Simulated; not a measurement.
The system is EuOF, space group R-3m.

Symmetry: R-3m, No. 166, trigonal system. Conventional cell: a = 3.908 Å, b = 3.908 Å, c = 19.264 Å, α = 90.00°, β = 90.00°, γ = 120.00°. Nearest to Eu lie 4 O at 2.31 to 2.34 Å and 4 F at 2.47 to 2.48 Å. Nearest to O lie 4 Eu at 2.31 to 2.34 Å. Nearest to F lie 4 Eu at 2.47 to 2.48 Å. Farther neighbours and most contacts between anions are not listed.

```xyz
6
Lattice="1.9540 1.1281 6.4212 -1.9540 1.1281 6.4212 0.0000 -2.2563 6.4212" Properties=species:S:1:pos:R:3 pbc="T T T"
Eu    0.0000    0.0000    4.6728
Eu    0.0000    0.0000   14.5907
O     0.0000    0.0000    2.3624
O     0.0000    0.0000   16.9011
F     0.0000    0.0000   12.1241
F     0.0000    0.0000    7.1394
```

Computed with an electronic-structure code: PBE with U = 7.8 eV on Eu f; plane-wave spin-polarised DFT, collinear, default PAW files, self-consistent single point. Run with cutoff 420 eV, 8×8×8 k-mesh, Fermi-Dirac occupations, smearing width 0.05 eV, search for lower states off, initial order ferro ++, supercell matrix ([1, 0, 0], [0, 1, 0], [0, 0, 1]), start orbitals atoms, PAW set soft 2, starting moments 7 7 0 0 0 0 μB. The run is spin-polarised. Functional: PBE with U = 7.8 eV on Eu f. The cell is a computed entry of a database, at its computed volume; whether it is the phase that this substance takes at low temperature was not checked, so the results belong to this structure alone. The program's own search for lower states was off in the run that this rests on. Open f shells have many stationary orbital fillings and no spin–orbit coupling acts here, so the state need not be the lowest and spin-only moments miss the orbital part.

Question: Predict the site moment.

The site moments add up to 11.62 μB, near the cell's 12.00 μB; the rest lies between the atoms. Symmetry leaves 3 kinds of site among the 6 atoms, and equivalent atoms carry values of equal size. Of the site moment by atom, the largest in size is 5.87 μB, on Eu1.

Site moment by atom:

| atom | site moment (μB) |
| --- | --- |
| Eu1 | 5.87 |
| Eu2 | 5.87 |
| O3 | -0.05 |
| O4 | -0.05 |
| F5 | -0.01 |
| F6 | -0.01 |

Run time: 16 s on 4 threads of Arm Neoverse V2, shared host (SCF, PBE+U, spin-polarised, EuOF, 6 atoms, k-mesh 8×8×8, cutoff 420 eV).

[Logs and program files are shortened in this print: banners, set-up blocks, solver, clock and traceback lines can be left out without a mark of their own.]

[Logs are printed without paths, hosts, clocks, repeated set-up lines and the standing remarks that a program may print on its own settings, such as how far it seeks lower states.]

[Hosts, paths, dates, database ids (printed as entryN), source tags and the programs' standing remarks are cut or masked in the printed files.]

[Where a cell is said to come from a database of computed structures, the database is the Materials Project.]
